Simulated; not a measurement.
In doubt: masses and optical values from hybrid runs of this build are listed as unsure (in some of the runs), which bears on the screening that GW takes from such a start.

System: KNbO3 (Amm2).

It takes space group Amm2 (No. 38, orthorhombic). The conventional cell has a = 3.971 Å, b = 5.697 Å, c = 5.720 Å, α = 90.00°, β = 90.00°, γ = 90.00°. Nearest to K lie 12 O at 2.73 to 2.99 Å. Nearest to Nb lie 6 O at 1.88 to 2.16 Å. Nearest to O lie 2 Nb at 1.99 Å and 4 K at 2.73 to 2.99 Å. Nearest to O lie 2 Nb at 1.88 to 2.16 Å and 4 K at 2.78 to 2.89 Å. Farther neighbours and most contacts between anions are not listed.

```xyz
5
Lattice="3.9710 0.0000 0.0000 0.0000 2.8485 2.8600 0.0000 -2.8485 2.8600" Properties=species:S:1:pos:R:3 pbc="T T T"
K     1.9855    0.0000    2.9223
Nb    0.0000    0.0000   -0.0014
O     1.9855    0.0000    0.1910
O     0.0000    1.4403    1.6129
O     0.0000   -1.4403    1.6129
```

Geometry: measured cell, ions relaxed with LDA. The runs that relaxed it are not among those shown. PAW set soft_2, made with PBE.

Gaps computed with an electronic-structure code without a self-energy: HSE06 3.34 eV, r2SCAN 2.42 eV and PBE0 4.09 eV.

Question: What gap should G0W0 on HSE06 give (4×4×4 mesh, 512 empty bands, screening to 230 eV, default PAW files)?

About 3.83 eV: on its mesh the run moves the gap from 3.34 eV by +0.48 eV. Among the scalar-relativistic levels given, PBE0 is nearest (+0.26 eV). Bands and cutoff are finite, so the gap is not at the basis limit. The miss can reach some tenths of an eV and take either sign; the mesh is an error of its own. The 4×4×4 mesh is coarse for this cell (its supercell is 16 Å along the shortest edge). The RPA ε∞ on it, from the HSE06 start, is 3.83, 4.05 and 4.16; such meshes misread the long-range screening, most where the gap is narrow. The many-body steps are scalar-relativistic: spin-orbit coupling is not in them.

Measured cost of this study's runs, whether or not they are used above (KNbO3, 5 atoms), all on 1 × NVIDIA H100 80GB HBM3 (shared by up to 6 runs) with 3 threads of AMD EPYC 7R13 (Zen 3), shared host:

| run | level | k-mesh | cutoff | empty bands | screening cutoff | frequencies | runs | wall time |
| --- | --- | --- | --- | --- | --- | --- | --- | --- |
| SCF and bands | LDA | 6×6×6 | 420 eV | – | – | – | 1 | 7.3 s |
| G0W0 | LDA | 4×4×4 | 420 eV to 930 eV | 84 to 759 | 69 eV to 299 eV | contour deformation; plasmon pole | 7 | 8.8 to 60 s each |
| SCF and bands | HSE06 | 4×4×4 | 420 eV | – | – | – | 1 | 20 s |
| SCF and bands | r2SCAN | 6×6×6 | 500 eV | – | – | – | 1 | 8.2 s |
| SCF and bands | LDA, spin-orbit | 6×6×6 | 420 eV | – | – | – | 1 | 9.7 s |
| G0W0 | HSE06 | 4×4×4 | 420 eV | 512 | 230 eV | contour deformation | 1 | 66 s |
| SCF and optical response | LDA | 6×6×6 | 420 eV | – | – | – | 1 | 65 s |
| dielectric response | LDA | 6×6×6 | 420 eV | – | – | – | 1 | 25 s |
| SCF and bands | PBE0 | 4×4×4 | 420 eV | – | – | – | 1 | 11 s |
| G0W0 | r2SCAN | 4×4×4 | 500 eV | 512 | 230 eV | contour deformation | 1 | 51 s |

[Paths, hosts, dates, memory and timing lines, banners, echoed tables and standing remarks are left out of the program output.]

[Logs are printed without paths, hosts, clocks, repeated set-up lines and the standing remarks that a program may print on its own settings, such as how far it seeks lower states.]

[Runs of the session that timed out or met a known fault of the program may be left out.]

[Cells called generated may have been cut or substituted from an entry of the Crystallography Open Database or the Materials Project.]

[Hosts, paths, dates, database ids (printed as entryN), source tags and the programs' standing remarks are cut or masked in the printed files.]
